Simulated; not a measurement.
# AlN (Fm-3m): from the cell to its phonons, part 2 of 2

Wanted: vibrations and spectra of AlN (Fm-3m); the cell is already relaxed. After the zone centre comes a 4×4×4 q mesh on a 12×12×12 k mesh.

DFT LDA, scalar-relativistic, plane waves, PAW; PAW set soft_1.

So far. Step 2 (Zone-centre response): Before it was imposed, the acoustic sum rule was missed by 2.0e-4 eV/Å² and the charge sum rule by 2.7e-6 e. Small misses are needed for a sound result but don't prove that mesh and cutoff are converged. The lowest optical mode is real, 478 cm⁻¹.

**3. Response at finite wavevector**

Stability and thermal properties need the whole zone. Linear response on a 4×4×4 q mesh gives force constants as far as a supercell of that size would, and the tensors from the zone-centre run are typed in so that the long-range dipole term is interpolated apart.

input.yaml

```yaml
crystal:
  lattice:
    - [0.0, 2.0050964203, 2.0050964203]
    - [2.0050964203, 0.0, 2.0050964203]
    - [2.0050964203, 2.0050964203, 0.0]
  atoms:
    - { symbol: Al, position: [0.5, 0.5, 0.5] }
    - { symbol: "N", position: [0.0, 0.0, 0.0] }
kpoints:
  mp_grid: { grid: [12, 12, 12] }
hamiltonian:
  xc: lda
  pseudopotentials: { kind: paw, paw: { folder: soft_1 }, xc_functional: pbe }
scf:
  occupations: { method: fixed }
output:
  eigenvalues: true
phonons:
  method: dfpt
  qmesh: [4, 4, 4]
  temperatures: { t_max: 1000, t_step: 50 }
  qpath:
    path:
      - [[0.0, 0.0, 0.0], [0.5, 0.0, 0.5], [0.625, 0.25, 0.625]]
      - [[0.375, 0.375, 0.75], [0.0, 0.0, 0.0], [0.5, 0.5, 0.5], [0.5, 0.25, 0.75], [0.5, 0.0, 0.5]]
    npoints: 10
  non_analytic_term:
    high_frequency_dielectric_tensor: [[5.0367, 0.0, 0.0], [0.0, 5.0367, 0.0], [0.0, 0.0, 5.0367]]
    born_effective_charges:
      - { species: Al, tensor: [[2.9538, 0.0, 0.0], [0.0, 2.9538, 0.0], [0.0, 0.0, 2.9538]] }
      - { species: "N", tensor: [[-2.9538, 0.0, 0.0], [0.0, -2.9538, 0.0], [0.0, 0.0, -2.9538]] }
    source: "zone-centre run at this cell"
```

On the command line:

```
$ dft run input.yaml --threads 4 --pin off --max-ram 10240MiB --backend cpu --events-out ev --progress --plain --runs-dir out
```

Numbers of over 12 decimals in the logs are rounded to 6 here.

What it wrote:

```text
[...]
Crystal: 2 atoms, lattice volume = 16.123 Å³
Basis set: ecut = 420 eV, 331 PW (Γ), exchange–correlation on 40×40×40 points (8 copies of the dense FFT grid, shifted against one another)
Bands: 8, of which v1, the nominal top of the filled ones, is band 4 counted from 1 (3 counted from 0)
Symmetry: 48 space group operations
k-points: 72 of 1728
[...]
SCF iter   1: F=—  HF=-890.756167 eV  |F-HF|=—  |Δ(HF+E_count)|=         —  Δρ=1.31e-1  dr2=3.08e0  ethr=3.10e-3  ⟨swp⟩=4.0  Hψ=3634  notcnv=0  defer=99
[...]
SCF iter   7: F=-889.663327 eV  HF=-889.663327 eV  |F-HF|=2.39e-12  |Δ(HF+E_count)|=  3.37e-10  Δρ=2.50e-7  dr2=5.66e-12  ethr=1.00e-12  ⟨swp⟩=5.1  Hψ=3432  notcnv=0
SCF 1 converged in 7 iterations: F = -889.663327 eV  dr2 = 5.66e-12
[...]
NSCF: frozen V_eff on 72 k-points
[...]
DFPT response loops at q = (0, 0, 0) (fractional): preconditioner auto → none (the input reference at scf.mixing.eps_inf says where Resta's filter doesn't serve); β = 0.50; Broyden in place of MSR1
[...]
SCF converged after 7 iterations
Free energy (F): -889.663327 eV
[...]
Internal energy: -889.663327 eV  (E = F + TS)
E sigma→0 (E₀):  -889.663327 eV
Fermi energy:    11.282477 eV
[...]
--- Band table (eV; the first three rows and the last of 72) ---
[...]
--- Phonons (Γ-DFPT): 2 representative perturbations + reference (Σ response iterations 7) ---
  ASR residual: 1.761e-4 → 0.000e0 eV/Å²; symmetrization residual: 5.374e-7 eV/Å²
  ASR residual per site (eV/Å²): 3.07e-5 1.76e-4
  Γ frequencies (cm⁻¹): 0.00 0.00 0.00 478.11 478.11 478.11
--- Phonons (arbitrary-q DFPT): 8 irreducible q on the 4×4×4 mesh ---
  q = [0.0000, 0.0000, 0.0000] (star 1, of the zone-centre solve; hermiticity 1.39e-7, symmetrization 1.39e-14): -0.00 0.00 0.00 478.11 478.11 478.11
  q = [0.0000, 0.0000, 0.2500] (star 8, 2 solved perturbations on 936 of 1728 k-point pairs; hermiticity 5.02e-8, symmetrization 1.36e-14): 219.85 219.85 435.14 476.49 476.49 861.46
[...]
q = [0.0000, 0.2500, 0.2500] (star 6, 4 solved perturbations in 1608 linear systems a pass and spin channel, the states on 510 of 1728 k-point pairs; hermiticity 1.12e-7, symmetrization 8.03e-15): 273.95 273.95 390.06 534.45 534.45 791.08
[...]
sum rule: each row above includes the acoustic sum rule's correction from the zone centre's row sums; it moved no ω² by more than (1.85 cm⁻¹)²
  mesh force constants: q→R imaginary residual 1.76e-18; ASR residual 1.761e-4 → 0.000e0 eV/Å²; symmetrization residual 1.776e-14 eV/Å²
  interpolated dispersion: 63 rows × 6 modes
  density of states and harmonic sums: on the 28×28×28 q-mesh, interpolated from the force constants of a 4×4×4 supercell (with the dipole–dipole term of supplied tensors)
  largest difference from the sums on the solved wave vectors: F 6.21e-3 eV, S 1.04e-5 and C_V 3.91e-6 eV/K
  zero-point energy: 0.185724 eV/cell   skipped modes (ω ≤ 0): 3   left out of the sums: 2.28e-5 of the cell's modes: C_V's classical limit lies that fraction below 3 k_B per atom; for a crystal, a wire or a layer, F and S can be off by more, and a phonons.interpolated_qmesh denser along its periods is the remedy for the sampling
```

Wall time 34 s (4 threads of Arm Neoverse V1, shared host); peak memory 0.77 GiB; 2.2 min of CPU time.

Numbers from this step:

| Item | Value |
| --- | --- |
| sum-rule residual before enforcement | 1.76e-4 eV/Å² |
| lowest frequency on the path | 0 cm⁻¹ |
| highest frequency on the path or at a solved wavevector | 895.5 cm⁻¹ |
| mean frequency | 499.3 cm⁻¹ |
| Debye temperature (second moment) | 976 K |
| logarithmic mean frequency | 470.5 cm⁻¹ |
| lowest mode on the q mesh (acoustic modes at Γ apart) | 219.8 cm⁻¹ |
| zero-point energy per atom | 92.86 meV |
| heat capacity at 300 K | 15.81 J/(mol atoms K) |
| vibrational entropy at 300 K | 10.11 J/(mol atoms K) |

Frequencies (cm⁻¹) solved at each irreducible wavevector; negative means imaginary. Frequencies by wavevector, by row:

```tsv
q in reciprocal lattice units	star	mode 1	mode 2	mode 3	mode 4	mode 5	mode 6
0 0 0	1	0	0	0	478.1	478.1	478.1
0 0 0.25	8	219.8	219.8	435.1	476.5	476.5	861.5
0 0 -0.5	4	310.8	310.8	459.7	459.7	688.5	764
0 0.25 0.25	6	273.9	273.9	390.1	534.5	534.5	791.1
0 0.25 -0.5	24	322.9	372.2	520	532.5	610.9	739.1
0 0.25 -0.25	12	293.8	378.7	480.6	511.8	616.1	766.7
0 -0.5 -0.5	3	334.3	334.3	476.2	581.3	581.3	731.6
0.25 -0.5 -0.25	6	398.2	425.9	425.9	608.8	673.5	673.5
```

Interpolated from a 4×4×4 q mesh, with the LO-TO term (at Γ the limit along the path; where Γ stands inside the path, tables give the limit on arrival). Phonon branches along the path, in cm⁻¹:

```tsv
point	branch 1	branch 2	branch 3	branch 4	branch 5	branch 6
Γ	0	0	0	478	478	896
halfway	274	274	390	534	534	791
X	334	334	476	581	581	732
halfway	337	372	470	571	611	726
U	339	449	450	543	670	708
jump to K	339	449	450	543	670	708
halfway	237	327	450	467	557	817
Γ	0	0	0	478	478	896
halfway	220	220	435	476	476	862
L	311	311	460	460	688	764
halfway	331	371	515	551	620	739
W	398	426	426	609	674	674
halfway	369	370	464	595	609	720
X	334	334	476	581	581	732
```

The phonon branches as a text plot (rows in cm⁻¹):

```
    877 |***                      ***********
    840 |   ***                  *           **
    802 |      *               **              *
    765 |       **           **                 ******
    728 |         ********  *                         ***    ****
    690 |                 **                     **      ****
    653 |                ** *                   *  **  *** *
    616 |              **    **                *     **  ******
    578 |        ********      *              *               ***
    541 |      **        **     **                   ****
    504 |  ****            *****  ***        *     **** *
    466 |**      **********  ************************       *****
    429 |       *        * *                *            ***
    392 |      *        *   ***  *                     *******
    354 |             ******   *           *        *****     ***
    317 |    **  ******     *** * **            *******
    280 |   *  **              * *        *   **
    243 |    **                 *            *
    205 |   *                    ****    *  *
    168 |  *                      ***      *
    131 |  *                              *
     93 | *                         **  **
     56 | *                          *  *
     19 |*                            **
         Γ           X  U|K            Γ         L        W     X
```

The phonon density of states has structure finer than the step of the table below, so its rows give means over 50 cm⁻¹, whole bins alone (the curve runs from 5 to 895 cm⁻¹). Peaks (cm⁻¹: height): 335.0: 0.0211, 475.0: 0.0275, 725.0: 0.0117.

Tetrahedra on a 28×28×28 mesh, mean over bins of 10 cm-1. Interpolated from a 4×4×4 q mesh. The phonon density of states by wavenumber; means over each step:

wavenumber (cm⁻¹), phonon density of states (1/cm⁻¹/cell) and a bar:
```
       50     0.0001 
      100     0.0003 
      150     0.0008 #
      200     0.0019 ###
      250     0.0043 ######
      300     0.0125 ###################
      350     0.0150 ######################
      400     0.0071 ##########
      450     0.0084 ############
      500     0.0202 ##############################
      550     0.0141 #####################
      600     0.0090 #############
      650     0.0061 #########
      700     0.0046 #######
      750     0.0090 #############
      800     0.0041 ######
      850     0.0022 ###
```

Phonopy on the run's constants, 21x21x21 mesh, Gaussian sigma 6.7 cm-1. Interpolated from a 4×4×4 q mesh. Partial phonon density of states against wavenumber; read off at these points; values in 1/cm⁻¹/cell:

```tsv
wavenumber (cm⁻¹)	Al	N
0.0	1.0e-5	1.0e-5
25.0	0	0
50.0	6.9e-5	3.0e-5
75.0	8.9e-5	4.3e-5
100.0	3.2e-4	1.5e-4
125.0	2.2e-4	9.6e-5
150.0	7.4e-4	3.1e-4
175.0	9.0e-4	3.2e-4
200.0	0.00126	4.0e-4
225.0	0.00218	6.0e-4
250.0	0.00317	6.4e-4
275.0	0.00577	9.2e-4
300.0	0.0110	9.5e-4
325.0	0.0182	8.8e-4
333.3	0.0191	9.4e-4
350.0	0.0139	6.2e-4
375.0	0.00934	4.4e-4
400.0	0.00674	3.1e-4
425.0	0.00420	4.1e-4
450.0	0.00380	7.8e-4
475.0	0.0120	0.0120
487.2	0.00849	0.0128
500.0	0.00760	0.0115
525.0	0.00566	0.0115
550.0	0.00328	0.0112
575.0	0.00120	0.00987
600.0	0.00133	0.00674
625.0	0.00186	0.00655
650.0	9.0e-4	0.00503
675.0	4.1e-4	0.00236
700.0	2.1e-5	0.00354
725.0	1.6e-4	0.0107
729.8	2.3e-4	0.0111
750.0	5.5e-4	0.00828
775.0	9.1e-4	0.00500
800.0	9.7e-4	0.00310
825.0	8.8e-4	0.00216
850.0	7.2e-4	0.00154
875.0	4.7e-4	9.4e-4
900.0	5.0e-5	9.7e-5
925.0	0	0
```

Second derivatives of the energy by pair, one row for each kind of neighbour of each atom listed. Each entry sums the pair over the periodic images of the supercell that the q mesh stands for, and in a polar crystal it holds the long-range dipole part too. Force constants by pair, by row:

```tsv
atom	neighbour	distance (Å)	third of the trace (eV/Å²)	along the pair's line (eV/Å²)
Al1	itself	0	17.73	–
Al1	N	2.005	-2.035	-2.004
Al1	Al	2.836	-0.1712	-3.659
Al1	N	3.473	-0.0901	0.912
Al1	Al	4.01	-0.6335	-1.535
Al1	N	4.484	0.114	0.7024
Al1	Al	4.911	-0.0651	-0.4864
Al1	Al	5.671	0.0843	-0.4855
Al1	N	6.015	0.0665	0.2887
N2	itself	0	19.09	–
N2	Al	2.005	-2.035	-2.004
N2	N	2.836	-0.5847	-3.051
N2	Al	3.473	-0.0901	0.912
N2	N	4.01	0.0103	-0.4506
N2	Al	4.484	0.114	0.7024
N2	N	4.911	-0.0671	-0.3836
N2	N	5.671	-0.3103	-1.075
N2	Al	6.015	0.0665	0.2887
```

Harmonic thermodynamic functions per atom, from the density of states. Interpolated from a 4×4×4 q mesh. Thermodynamic functions, by row:

```tsv
T (K)	F_vib (meV/atom)	S (J/mol-atom/K)	C_V (J/mol-atom/K)
0	92.86	0	0
50	92.86	0.056	0.212
100	92.7	0.733	2.437
200	90.05	4.809	10.22
300	82.33	10.11	15.81
400	69.2	15.14	19
500	51.15	19.59	20.84
600	28.78	23.5	21.97
700	2.6	26.95	22.7
800	-26.95	30.01	23.2
900	-59.51	32.77	23.54
1000	-94.78	35.26	23.8
```

Harmonic mean-square displacement, third of the trace. Interpolated from a 4×4×4 q mesh. Mean square displacements, by row:

```tsv
T (K)	Al1 U_eq (Å²)	N2 U_eq (Å²)
0	0.00172	0.00218
100	0.00179	0.00223
300	0.00272	0.00279
600	0.00475	0.00435
```

Symmetry leaves 8 wavevectors to solve. The lowest mode among them, the acoustic zeros apart, lies at q = (0, 0, 0.25) and is real, 220 cm⁻¹.

**4. Finite displacements in a supercell**

Finite displacements in a 2×2×2 supercell give force constants from forces alone. They are exact at the wavevectors that the supercell holds, where they check the linear-response result.

input.yaml: that of step 3 with these lines changed.

```diff
@@ -18,4 +18,4 @@
 phonons:
-  method: dfpt
-  qmesh: [4, 4, 4]
+  method: fd
+  supercell: [2, 2, 2]
   temperatures: { t_max: 1000, t_step: 50 }
```

What it wrote:

```text
[...]
Crystal: 16 atoms, lattice volume = 128.981 Å³
Basis set: ecut = 420 eV, 2565 PW (Γ)
Bands: 48, of which v1, the nominal top of the filled ones, is band 32 counted from 1 (31 counted from 0)
Symmetry: 384 space group operations
k-points: 16 of 216
[...]
SCF iter   1: F=—  HF=-7117.306616 eV  |F-HF|=—  |Δ(HF+E_count)|=         —  Δρ=1.75e-7  dr2=2.27e-11  ethr=1.00e-12  ⟨swp⟩=3.0  Hψ=1904  notcnv=0
[...]
SCF iter   2: F=-7117.306616 eV  HF=-7117.306616 eV  |F-HF|=1.82e-12  |Δ(HF+E_count)|=  9.09e-13  Δρ=7.27e-8  dr2=1.96e-12  ethr=1.00e-12  ⟨swp⟩=3.2  Hψ=1842  notcnv=0
SCF 1 converged in 2 iterations: F = -7117.306616 eV  dr2 = 1.96e-12
[...]
Symmetry: 8 space group operations
k-points: 30 of 216 (time reversal used)
iter 1 solved again at ethr=6.72e-8 eV; its pass at ethr=3.10e-3 eV (dr2=4.30e-5 eV) is discarded
[...]
SCF iter   7: F=-7117.306562 eV  HF=-7117.306562 eV  |F-HF|=9.09e-13  |Δ(HF+E_count)|=  1.82e-12  Δρ=1.72e-8  dr2=2.55e-13  ethr=1.00e-12  ⟨swp⟩=4.8  Hψ=4611  notcnv=0
SCF 2 converged in 7 iterations: F = -7117.306562 eV  dr2 = 2.55e-13
[...]
SCF iter   6: F=-7117.306559 eV  HF=-7117.306559 eV  |F-HF|=9.09e-13  |Δ(HF+E_count)|=  1.71e-10  Δρ=3.87e-8  dr2=1.75e-12  ethr=1.00e-12  ⟨swp⟩=3.9  Hψ=6002  notcnv=0
SCF 3 converged in 6 iterations: F = -7117.306559 eV  dr2 = 1.75e-12
[...]
SCF converged after 2 iterations
Free energy (F): -7117.306616 eV
[...]
Internal energy: -7117.306616 eV  (E = F + TS)
E sigma→0 (E₀):  -7117.306616 eV
Fermi energy:    11.282475 eV
[...]
--- Band table (eV; the first three rows and the last of 16) ---
  k-point 0: bands = [... 28 lower, 10.1500, 11.2825, 11.2825, 11.2825, 15.9937, 15.9937, 15.9937, 16.4267, ... 12 higher]
  k-point 1: bands = [... 28 lower, 10.2144, 10.5587, 11.1916, 11.1916, 16.3231, 16.3231, 16.3231, 17.0930, ... 12 higher]
  k-point 2: bands = [... 28 lower, 10.3966, 10.3966, 10.9564, 10.9564, 16.9652, 16.9652, 16.9652, 17.9818, ... 12 higher]
  k-point 15: bands = [... 28 lower, 9.8673, 9.8673, 10.1911, 10.1911, 19.2835, 19.2835, 19.3257, 19.3257, ... 12 higher]
--- Phonons: 2 displaced members + reference (amplitude 0.0025 Å, Σ member SCF iterations 13) ---
  symmetry images taken by strict's conditions (phonons.symmetry_images: auto; settled by no image being taken that strict refuses); asymmetry of the core-correction force 3.8e-15 eV/Å at the most on a site, 2.7e-14 eV/Å summed over every site of the supercell
  ASR residual: 2.010e-4 → 0.000e0 eV/Å²; symmetrization residual: 1.236e-4 eV/Å²
  largest component of a force at the reference: 2.6e-28 eV/Å
  ASR residual per site (eV/Å²): 7.88e-5 2.01e-4
  Γ frequencies (cm⁻¹): 0.00 0.00 0.00 478.13 478.13 478.13
[...]
```

Run time: 7.9 s. Hardware: 4 threads; peak memory 0.52 GiB; 30 s of CPU time.

Numbers from this step:

```yaml
atoms_in_the_supercell: 16
sum_rule_residual_before_enforcement: 2.01e-4 eV/Å²
```

Interpolated from a 2×2×2 supercell, rough between the solved points, with the LO-TO term (at Γ the limit along the path; where Γ stands inside the path, tables give the limit on arrival). The phonon branches at the labelled points (cm⁻¹):

```tsv
point	branch 1	branch 2	branch 3	branch 4	branch 5	branch 6
Γ	0	0	0	478	478	896
halfway	276	276	418	524	524	789
X	334	334	476	581	581	732
halfway	327	379	473	573	596	717
U	309	462	472	548	632	678
jump to K	309	462	472	548	632	678
halfway	245	316	448	466	536	817
Γ	0	0	0	478	478	896
halfway	226	226	431	466	466	862
L	311	311	460	460	688	764
halfway	312	372	512	563	600	714
W	401	434	434	573	646	646
halfway	368	370	469	578	598	704
X	334	334	476	581	581	732
```

The phonon branches as a text plot (rows in cm⁻¹):

```
    877 |***                      ***********
    840 |   ***                  *           **
    802 |      *                *              *
    765 |       *              *                ****
    728 |        *******     **                     ***       ***
    690 |               *** *                    ***   **   **
    653 |                  *                    *   *    ***
    616 |               *** *                  *     ** *  ***
    578 |         *******    **               *       ** ********
    541 |      ***       ********                    * **
    504 |  ****   **       **  * ****        *      ***
    466 |**     **  ******** ************************    *  *****
    429 |      *        *   *   *           *            ***
    392 |              *     **  *                     *******
    354 |    **       *        *           *        *** *     ***
    317 |       ***********     * **            ********
    280 |   *  *           ***** *        *   **
    243 |    **                 *           **
    205 |  *                     ****      *
    168 |   *                     **     *
    131 |  *                        *     *
     93 | *                          *  **
     56 | *                          *  *
     19 |*                            **
         Γ           X  U|K            Γ         L        W     X
```

Tetrahedra on a 26×26×26 mesh, mean over bins of 10 cm-1. Interpolated from a 2×2×2 supercell, rough between the solved points. Table of phonon density of states by wavenumber; read off at these points:

wavenumber (cm⁻¹), phonon density of states (1/cm⁻¹/cell) and a bar:
```
        5     0.0000 
       25     0.0000 
       55     0.0001 
       75     0.0002 
      105     0.0003 
      125     0.0005 #
      145     0.0007 #
      175     0.0012 #
      195     0.0016 ##
      225     0.0025 ###
      245     0.0036 ####
      265     0.0055 #######
      295     0.0146 ##################
      305     0.0239 ##############################
      315     0.0174 ######################
      345     0.0110 ##############
      365     0.0088 ###########
      385     0.0076 ##########
      415     0.0061 ########
      435     0.0043 #####
      465     0.0160 ####################
      485     0.0235 ##############################
      515     0.0176 ######################
      535     0.0126 ################
      555     0.0220 ############################
      585     0.0109 ##############
      605     0.0089 ###########
      635     0.0045 ######
      655     0.0021 ###
      675     0.0046 ######
      705     0.0071 #########
      725     0.0087 ###########
      755     0.0056 #######
      775     0.0044 ######
      795     0.0037 #####
      825     0.0029 ####
      845     0.0024 ###
      875     0.0015 ##
      895     0.0002
```

At Γ the two methods differ by at most 0.0 cm⁻¹.

**5. Results**

| Property | Result |
| --- | --- |
| space group (within 0.01 Å) | Fm-3m |
| volume per atom | 8.06 Å³ |
| gap on the k-mesh | 4.71 eV |
| highest optical mode at the zone centre (no LO-TO term) | 478 cm⁻¹ |
| top of the zone-centre spectrum with the field | 896 cm⁻¹ |
| lowest optical zone-centre mode | 478 cm⁻¹ |
| mean high-frequency dielectric constant | 5.04 |
| mean static dielectric constant | 17.7 |
| largest Born charge (third of the trace) | 2.95 e |
| lowest mode on the q mesh (acoustic modes at Γ apart) | 220 cm⁻¹ |
| highest frequency on the path or at a solved wavevector | 896 cm⁻¹ |
| zero-point energy per atom | 92.9 meV |
| heat capacity at 300 K | 15.8 J/(mol atoms K) |
| vibrational entropy at 300 K | 10.1 J/(mol atoms K) |
| Debye temperature (second moment) | 976 K |
| imaginary modes on the 4×4×4 q mesh | none |

**Reading.** The structure is a minimum as far as tested: no mode is imaginary at the 8 irreducible wavevectors of the 4×4×4 mesh, and the softest away from the acoustic zeros lies at 220 cm⁻¹. Without the field, the optical modes at Γ form one degenerate level at 478 cm⁻¹. The highest mode in this list at Γ, 478.1 cm⁻¹, has its largest share on N (66 % of the kinetic energy). With the macroscopic field of the longitudinal modes the top of the zone-centre spectrum lies at 896 cm⁻¹, against 478 cm⁻¹ without it. Lattice motion raises the mean dielectric constant from 5.037 to 17.67. The strongest infrared line is at 478 cm⁻¹. Finite displacements and linear response differ by 0.0 cm⁻¹ in the highest zone-centre mode. The PAW files were made for PBE and serve the other functionals too. These are harmonic frequencies at zero temperature: anharmonic shifts, linewidths and thermal expansion are left out.

[Logs are printed without paths, hosts, clocks, repeated set-up lines and the standing remarks that a program may print on its own settings, such as how far it seeks lower states.]

[Hosts, paths, dates, database ids (printed as entryN), source tags and the programs' standing remarks are cut or masked in the printed files.]
